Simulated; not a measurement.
## Charge state −1 of Si_C in C (Fd-3m)

One charge state (−1) of a substitutional impurity in C (Fd-3m), run in a cell of 128 host atoms with 1 C taken out and 1 Si put in.

Method: plane-wave PAW DFT, PBEsol; relaxation and single points of a defect supercell at fixed charge in a uniform background.

## Step 1: Starting point

The cell holds 128 atoms: 127 C and 1 Si. Cell: a = 10.052 Å, b = 10.052 Å, c = 10.052 Å, α = 60.0°, β = 60.0°, γ = 60.0°. It derives from C (space group Fd-3m). Nearest the centre at fractional (0.500, 0.500, 0.500): Si85 at 0.00 Å, C86 at 1.54 Å, C54 at 1.54 Å, C78 at 1.54 Å, C84 at 1.54 Å, C53 at 2.51 Å, C55 at 2.51 Å, C83 at 2.51 Å. The cell carries charge −1.

Screening for the image-charge correction: ε∞ = 5.87, ε0 = 5.87, from a response run on this crystal (DFPT, PBEsol) at that run's own cell.

The cell's shortest repeat is 10.1 Å.

The run is spin-polarised, with the moment locked to 1 μB.

## Step 2: Relaxation, PBEsol

Random displacements of about 0.05 Å break the site symmetry at the start, so that the relaxation can reach a distorted minimum if there is one. Forces are taken at one point at (¼, ¼, ¼). The cell holds 1 electron more than the neutral one, with a uniform background that keeps it neutral on the whole. The electron count is odd, so at least one spin is unpaired; this run locks the moment at 1 μB.

qm1_M1.relax/input.yaml

```yaml
crystal:
  lattice:
    - [0.0, 1.77688093, 1.77688093]
    - [1.77688093, 0.0, 1.77688093]
    - [1.77688093, 1.77688093, 0.0]
  atoms:
    - { symbol: C, position: [0.0, 0.0, 0.0] }
    - { symbol: C, position: [0.25, 0.25, 0.25] }
  supercell: [4, 4, 4]
  defects: [{ substitution: { at: 84, symbol: Si } }]
total_charge: -1
basis:
  ecutwfc: 420
  xc_grid: 2
hamiltonian:
  xc: pbesol
  pseudopotentials: { kind: paw, paw: { folder: soft_1 }, xc_functional: pbe }
kpoints:
  mp_grid: { grid: [1, 1, 1], shift: [0.25, 0.25, 0.25] }
magnetization:
  spin_polarized: true
  initial_magnetization: 1
  spin_locking: { lock_magnetization: hard }
scf:
  occupations: { method: fixed }
  max_iter: 60
output:
  forces: true
  charged_corrections: { epsilon: 5.87, static_epsilon: 5.87 }
relax:
  f_tol: 0.02
  max_steps: 80
  random_displacement: { amplitude: 0.05, seed: 6242 }
checkpoint:
  write: "../qm1_M1.relax.run"
  compress: false
  write_wavefunctions: true
  write_every: 100000
```

Launch:

```console
$ dft run input.yaml --threads 4 --pin off --max-ram 7536MiB --backend cpu --events-out ev --progress --plain --runs-dir out
```

Numbers of over 12 decimals in the logs are rounded to 6 here.

The program printed:

```text
[... repeated set-up lines and file paths are left out, and long positions are rounded to six places ...]
Engine: dft, aarch64-unknown-linux-gnu
Pseudopotentials: kind: paw
Pseudopotential: C, paw, valence charge 4, recommended cutoff 420 eV (normal), soft_1/C.paw
Pseudopotential: Si, paw, valence charge 4, recommended cutoff 420 eV (normal), soft_1/Si.paw
Functional definition: PBEsol
  exchange = pbesol_x
  correlation = pbesol_c
Crystal: 128 atoms, lattice volume = 718.100 Å³
Basis set: ecut = 420 eV, 14163 PW (Γ), exchange–correlation on 144×144×144 points (8 copies of the dense FFT grid, shifted against one another)
Bands: 385, of which v1, the nominal top of the filled ones, is band 257 counted from 1 (256 counted from 0)
Symmetry: 1 space group operations
k-points: 1
Non-local potential: C, projectors of the file, l = 0: 2, l = 1: 2, l = 2: 1
Non-local potential: Si, projectors of the file, l = 0: 2, l = 1: 2, l = 2: 1
PAW form: soft (Blöchl's): semilocal exchange-correlation on the pseudo side does not see the compensation charge
PAW frozen core: C, regenerated for the run's functional, and the local potential with it (the file was generated under x = pbe(κ = 0.804, μ = 0.219515), c = pbe(β = 0.066725))
PAW frozen core: Si, regenerated for the run's functional, and the local potential with it (the file was generated under x = pbe(κ = 0.804, μ = 0.219515), c = pbe(β = 0.066725))
PAW one-centre angular grid: C, 110 points (default); XC on 64 Gauss nodes
PAW one-centre angular grid: Si, 110 points (default); XC on 64 Gauss nodes
Initial density: superposition of atomic densities (chi_scale 0.1, normalization cell, long waves kept (reshape's long-wave potential 0.16 eV rms))
Starting moments: Σ|m| = 1 μB on 128 of 128 sites
Initial wavefunctions: pseudopotential atomic-orbital guess
Functional: x = pbesol(κ = 0.804, μ = 0.123457), c = pbesol(β = 0.046)
SCF iter   1: F=—  HF=-31953.305340 eV  |F-HF|=—  |Δ(HF+E_count)|=         —  Δρ=7.24e-2 (↑7.22e-2 ↓7.24e-2)  dr2=1.14e2  dr2_m=2.84e-2  M=1.000 μB ∫|m|=1.000 μB  β_m=0.30  ethr=3.10e-3  ⟨swp⟩=6.0  Hψ=2616  notcnv=0  defer=248
preconditioner: auto → Resta (q_TF=auto, 2.580 Å⁻¹)  ε∞=4.3  [insulator: Δε(μ)=0.135 eV  Ē_g=17.219 eV  n_scr=180 (ndim 8)  ℏωp=31.4 eV  f_vac=0.000  ε∞_Penn≈4.3]
spin=Collinear: Resta preconditioning applied to the charge; magnetization (m = ρ↑ − ρ↓) channel mixes plain (no charge-response kernel on spin).
SCF iter   2: F=—  HF=-31932.570228 eV  |F-HF|=—  |Δ(HF+E_count)|=    2.07e1  Δρ=5.20e-2 (↑5.18e-2 ↓5.20e-2)  dr2=5.72e1  dr2_m=3.21e-3  M=1.000 μB ∫|m|=1.003 μB  β_m=0.65  ethr=3.10e-3  ⟨swp⟩=4.0  Hψ=1323  notcnv=0  defer=247
SCF iter   3: F=—  HF=-31910.662915 eV  |F-HF|=—  |Δ(HF+E_count)|=    2.19e1  Δρ=5.48e-3 (↑5.48e-3 ↓4.95e-3)  dr2=6.90e-1  dr2_m=8.44e-3  M=1.000 μB ∫|m|=1.036 μB  β_m=0.67  ethr=3.10e-3  ⟨swp⟩=3.5  Hψ=1081  notcnv=0  defer=250
SCF iter   4: F=—  HF=-31910.667278 eV  |F-HF|=—  |Δ(HF+E_count)|=   4.36e-3  Δρ=2.22e-3 (↑2.22e-3 ↓2.05e-3)  dr2=5.27e-2  dr2_m=1.41e-3  M=1.000 μB ∫|m|=1.037 μB  β_m=0.83  ethr=1.34e-4  ⟨swp⟩=4.0  Hψ=1355  notcnv=0  defer=253
SCF iter   5: F=—  HF=-31910.710965 eV  |F-HF|=—  |Δ(HF+E_count)|=   4.37e-2  Δρ=3.09e-4 (↑3.09e-4 ↓3.01e-4)  dr2=2.37e-3  dr2_m=1.87e-5  M=1.000 μB ∫|m|=1.032 μB  β_m=0.83  ethr=1.03e-5  ⟨swp⟩=3.5  Hψ=997  notcnv=0  defer=253
SCF iter   6: F=—  HF=-31910.710644 eV  |F-HF|=—  |Δ(HF+E_count)|=   3.21e-4  Δρ=8.77e-5 (↑8.77e-5 ↓8.17e-5)  dr2=1.30e-4  dr2_m=2.57e-6  M=1.000 μB ∫|m|=1.033 μB  β_m=0.81  ethr=4.62e-7  ⟨swp⟩=2.5  Hψ=1083  notcnv=0  defer=251
SCF iter   7: F=—  HF=-31910.710689 eV  |F-HF|=—  |Δ(HF+E_count)|=   4.51e-5  Δρ=2.54e-5 (↑2.54e-5 ↓2.21e-5)  dr2=6.67e-6  dr2_m=3.02e-7  M=1.000 μB ∫|m|=1.033 μB  β_m=0.87  ethr=1.95e-9  ⟨swp⟩=2.5  Hψ=2234  notcnv=0
SCF iter   8: F=-31910.710694 eV  HF=-31910.710694 eV  |F-HF|=1.90e-7  |Δ(HF+E_count)|=   5.59e-6  Δρ=5.38e-6 (↑5.38e-6 ↓4.12e-6)  dr2=5.00e-7  dr2_m=2.42e-8  M=1.000 μB ∫|m|=1.033 μB  ethr=1.30e-9  ⟨swp⟩=3.0  Hψ=1586  notcnv=0
SCF 1 converged in 8 iterations: F = -31910.710694 eV  dr2 = 5.00e-7
  greatest PAW one-centre occupation: 0.806 electrons in one spin orbital (limit 2), on the Si atom at site 84 (counted from 0), in its partial waves of l = 0
relax step   1: F+E_penalty+E_count = -31910.71069426 eV  Δ(F+E_penalty+E_count) = +0.000e0 eV  max|allowed force component| = 9.788e0 eV/Å  Δτ_max = 0.0000 Å  (8 SCF iters, dr2 threshold 1.00e-5 eV, accepted)
[... the SCF cycles and remarks between the steps are left out from here to the last step ...]
relax step   2: F+E_penalty+E_count = -31919.38296964 eV  Δ(F+E_penalty+E_count) = -8.672e0 eV  max|allowed force component| = 4.200e0 eV/Å  Δτ_max = 0.0996 Å  (5 SCF iters, dr2 threshold 1.00e-4 eV, accepted)
relax step   3: F+E_penalty+E_count = -31921.57739244 eV  Δ(F+E_penalty+E_count) = -2.194e0 eV  max|allowed force component| = 2.040e-1 eV/Å  Δτ_max = 0.0946 Å  (6 SCF iters, dr2 threshold 1.00e-4 eV, accepted)
relax step   4: F+E_penalty+E_count = -31921.58209737 eV  Δ(F+E_penalty+E_count) = -4.705e-3 eV  max|allowed force component| = 2.967e-1 eV/Å  Δτ_max = 0.0181 Å  (6 SCF iters, dr2 threshold 2.60e-6 eV, accepted)
relax step   5: F+E_penalty+E_count = -31921.60743576 eV  Δ(F+E_penalty+E_count) = -2.534e-2 eV  max|allowed force component| = 8.212e-2 eV/Å  Δτ_max = 0.0141 Å  (5 SCF iters, dr2 threshold 5.50e-6 eV, accepted)
relax step   6: F+E_penalty+E_count = -31921.60889455 eV  Δ(F+E_penalty+E_count) = -1.459e-3 eV  max|allowed force component| = 1.735e-1 eV/Å  Δτ_max = 0.0068 Å  (6 SCF iters, dr2 threshold 5.16e-7 eV, accepted)
relax step   7: F+E_penalty+E_count = -31921.60942208 eV  Δ(F+E_penalty+E_count) = -5.275e-4 eV  max|allowed force component| = 1.112e-1 eV/Å  Δτ_max = 0.0067 Å  (5 SCF iters, dr2 threshold 2.30e-6 eV, accepted)
relax step   8: F+E_penalty+E_count = -31921.61316877 eV  Δ(F+E_penalty+E_count) = -3.747e-3 eV  max|allowed force component| = 3.769e-2 eV/Å  Δτ_max = 0.0023 Å  (5 SCF iters, dr2 threshold 5.09e-6 eV, accepted)
relax step   9: F+E_penalty+E_count = -31921.61325640 eV  Δ(F+E_penalty+E_count) = -8.763e-5 eV  max|allowed force component| = 2.208e-2 eV/Å  Δτ_max = 0.0009 Å  (5 SCF iters, accepted)
relax step  10: F+E_penalty+E_count = -31921.61329349 eV  Δ(F+E_penalty+E_count) = -3.709e-5 eV  max|allowed force component| = 9.063e-3 eV/Å  Δτ_max = 0.0006 Å  (5 SCF iters, accepted)
SCF iter   1: F=—  HF=-31921.614055 eV  |F-HF|=—  |Δ(HF+E_count)|=         —  Δρ=6.87e-5 (↑6.87e-5 ↓4.29e-5)  dr2=6.30e-5  dr2_m=6.52e-6  M=1.000 μB ∫|m|=1.044 μB  β_m=0.30  ethr=1.04e-7  ⟨swp⟩=5.0  Hψ=1431  notcnv=0  defer=250
SCF iter   2: F=—  HF=-31921.613331 eV  |F-HF|=—  |Δ(HF+E_count)|=   7.24e-4  Δρ=5.04e-5 (↑5.04e-5 ↓2.94e-5)  dr2=2.95e-5  dr2_m=3.80e-6  M=1.000 μB ∫|m|=1.044 μB  β_m=0.65  ethr=1.23e-8  ⟨swp⟩=2.0  Hψ=791  notcnv=0  defer=243
SCF iter   3: F=—  HF=-31921.613329 eV  |F-HF|=—  |Δ(HF+E_count)|=   2.09e-6  Δρ=8.45e-6 (↑8.45e-6 ↓3.41e-6)  dr2=5.42e-7  dr2_m=1.31e-7  M=1.000 μB ∫|m|=1.044 μB  β_m=0.75  ethr=5.74e-9  ⟨swp⟩=2.0  Hψ=1024  notcnv=0  defer=243
iter 4 did not close the SCF: its close was put off for a magnetic moment that had not settled (scf_convergence_deferred on its scf_iter line)
SCF iter   4: F=-31921.613329 eV  HF=-31921.613329 eV  |F-HF|=2.80e-9  |Δ(HF+E_count)|=   2.04e-7  Δρ=2.07e-6 (↑2.07e-6 ↓1.52e-6)  dr2=5.19e-8  dr2_m=5.59e-9  M=1.000 μB ∫|m|=1.044 μB  β_m=0.87  ethr=1.95e-11  ⟨swp⟩=4.5  Hψ=1964  notcnv=0
SCF iter   5: F=-31921.613329 eV  HF=-31921.613329 eV  |F-HF|=1.24e-9  |Δ(HF+E_count)|=   1.31e-8  Δρ=3.71e-7 (↑3.71e-7 ↓3.67e-7)  dr2=3.07e-9  dr2_m=4.97e-11  M=1.000 μB ∫|m|=1.044 μB  ethr=1.01e-11  ⟨swp⟩=1.0  Hψ=1819  notcnv=0
SCF 11 converged in 5 iterations: F = -31921.613329 eV  dr2 = 3.07e-9
relax step  11: F+E_penalty+E_count = -31921.61332897 eV  Δ(F+E_penalty+E_count) = -3.548e-5 eV  max|allowed force component| = 8.342e-3 eV/Å  Δτ_max = 0.0010 Å  (5 SCF iters, accepted)
NSCF: frozen V_eff on 1 k-points
the band table was solved once a step of the walk had ended and its energy, with any forces and stress, was formed, with the checks that follow a solve (3655 applications of the Hamiltonian). They found nothing against the state; [...]
SCF converged after 5 iterations
Magnetization: 1.0000 μB (257.0000 up, 256.0000 down)
Absolute magnetization: 1.0462 μB (∫|ρ↑−ρ↓|, with the PAW one-centre terms)
Spin contamination: 0.0001 ħ² per cell (⟨S²⟩ above its minimum at these occupations)
Per-site moments (μB) at R_I (Å): [(0.00095123, 0.634311), (0.000155945, 0.634000), (0.000612069, 0.633489), [... 125 left out ...]
Free energy (F): -31921.613329 eV
Harris-Foulkes:  -31921.613329 eV  (|F-HF|=1.24e-9)
Internal energy: -31921.613329 eV  (E = F + TS)
E sigma→0 (E₀):  -31921.613329 eV
Fermi energy:    18.046254 (↑ 18.046254, ↓ 13.526425) eV
--- Per-component energies (eV) ---
  E_band       = 2362.422176
  E_kinetic    = 11560.201700
  E_local      = -6988.368722  (includes V_loc(G=0)·N_el)
  E_nonlocal   = 2952.589785
  E_hartree    = 1695.501941
  E_xc         = -6111.278679
  E_vxc        = -7551.401644  (∫ρ·V_xc dr)
  E_paw        = -12706.915407  (= ΣΔE_a)
  E_vpaw       = -1001.605512  (= ΣTr[D̂ρ^β])
  E_aug_tail   = 0.002643  (compensation charges beyond the density's cutoff)
  E_ewald      = -22326.057912
  E_core_change = 2.711322  (= ΣΔE_core)
  E_smearing   = -0.000000  (= −TS)
  E_closure    = -0.000000  (closes the sum)
  E_deformation_potential = -21.987935  (in the stress; not in F)
  Σ components = -31921.613329   (vs F -31921.613329, Δ=0.00e0)
--- Forces (eV/Å), atoms counted from 1 ---
  atom   1  C     -0.00040543    -0.00001580     0.00025154
  atom   2  C      0.00011701    -0.00041444     0.00074089
  [... 50 atoms left out ...]
  atom  53  C      0.00084870     0.00233500    -0.00293860
  atom  54  C      0.00073185    -0.00234671     0.00201187
  atom  55  C      0.00062127    -0.00139266    -0.00171619
  [... 5 atoms left out ...]
  atom  61  C     -0.00110300     0.00180674     0.00330334
  [... 16 atoms left out ...]
  atom  78  C     -0.00140753     0.00094013     0.00150904
  atom  79  C     -0.00033800     0.00203413    -0.00015035
  [... 4 atoms left out ...]
  atom  84  C      0.00446463     0.00033403     0.00202054
  atom  85  Si    -0.00227298     0.00236178    -0.00834201
  atom  86  C      0.00012647    -0.00230918     0.00179225
  atom  87  C     -0.00091038     0.00146911     0.00087752
  [... 41 atoms left out ...]
  max |Σ_I F_I| component: 1.15e-5 eV/Å
--- Charged-cell corrections in eV (Makov–Payne, q = -1.000 e, ε = 5.870) ---
  F (periodic)     = -31921.613329  (uncorrected; the corrections below are reported, never added to it)
  E_corr1          = +0.395605  (monopole, q²α_M/2εL)
  F Makov-Payne    = -31921.217724  (F + E_corr1; no measured alignment; for a localised charge, not one spread in a band: unchecked)
  no potential alignment in this run, which stands beside a crystal: run the host's input off dft write-host-input, and read the two finished runs by dft place-levels (neither reads a slab, a wire or a sheet, whose cell leaves a vacuum)
--- Band table (eV) ---
  k-point 0 ↑: bands = ["-7.9763", "-7.1086", "-6.5602", "-6.5571", [... 377 left out ...] "24.5153", "24.5835", "24.5854", "24.6162"]
  k-point 0 ↓: bands = ["-7.9615", "-7.0938", "-6.5456", "-6.5428", [... 377 left out ...] "24.5341", "24.5952", "24.6055", "24.6311"]
--- Relaxed structure (11 steps of the walk, 11 accepted, 0 SCFs on fresh bases) ---
  F+E_penalty+E_count = -31921.61332897 eV   max|allowed force component| = 8.342e-3 eV/Å
  atoms:
    - { symbol: C, position: [-0.000109, 0.000254, -0.000298] }
    - { symbol: C, position: [0.062507, 0.062543, 0.062315] }
    [... 50 atoms left out ...]
    - { symbol: C, position: [0.244240, 0.500815, 0.501108] }
    - { symbol: C, position: [0.289758, 0.569880, 0.570033] }
    - { symbol: C, position: [0.244898, 0.500582, 0.753118] }
    [... 5 atoms left out ...]
    - { symbol: C, position: [0.244605, 0.753409, 0.500620] }
    [... 16 atoms left out ...]
    - { symbol: C, position: [0.570008, 0.290303, 0.569818] }
    - { symbol: C, position: [0.500916, 0.244561, 0.753437] }
    [... 4 atoms left out ...]
    - { symbol: C, position: [0.570274, 0.569833, 0.289542] }
    - { symbol: Si, position: [0.499567, 0.500600, 0.499362] }
    - { symbol: C, position: [0.570011, 0.569938, 0.569808] }
    - { symbol: C, position: [0.500805, 0.500792, 0.753301] }
    [... 41 atoms left out ...]
```

Wall time 5.4 min (4 threads of Arm Neoverse V1, shared host); peak memory 3.3 GiB.

Step by step:

```csv
step,energy less that of the first step (eV),largest force component (eV/Å)
1,0.0000,9.7879
2,-8.6723,4.1995
3,-10.8667,0.2040
4,-10.8714,0.2967
5,-10.8967,0.0821
6,-10.8982,0.1735
7,-10.8987,0.1112
8,-10.9025,0.0377
9,-10.9026,0.0221
10,-10.9026,0.0091
11,-10.9026,0.0083
```

The atoms that moved most (Å, from the sites as typed, ahead of the random displacement):

```csv
atom,dx,dy,dz,length
C84,-0.110,-0.107,0.107,0.187
C54,0.107,-0.107,-0.109,0.187
C86,0.106,0.107,0.106,0.184
C78,-0.105,0.107,-0.105,0.182
C83,-0.036,-0.031,0.015,0.050
C53,0.015,-0.032,-0.035,0.050
C109,-0.032,0.032,-0.013,0.048
C79,-0.013,0.032,-0.032,0.047
```

The largest force component ends at 0.0083 eV/Å, within the tolerance of 0.02 eV/Å. The energy fell by 10.90 eV, counted from the randomly displaced start.

Neighbours of Si85 at the end:

```csv
atom,distance (Å)
C54,1.722
C84,1.722
C86,1.725
C78,1.726
C93,2.552
C91,2.552
C61,2.552
C55,2.555
C115,2.555
C53,2.557
C83,2.557
C77,2.559
C87,2.560
C117,2.560
C79,2.564
C109,2.564
```

(Part 1 of 2 ends here.)

[Logs are printed without paths, hosts, clocks, repeated set-up lines and the standing remarks that a program may print on its own settings, such as how far it seeks lower states.]

[Hosts, paths, dates, database ids (printed as entryN), source tags and the programs' standing remarks are cut or masked in the printed files.]

[A defect's name tells the site on which it was built; relaxed atoms can leave that site.]

[For some hosts the program warned that the k-mesh of the response run may be too coarse for force constants and the static dielectric constant; such warnings are not shown here.]
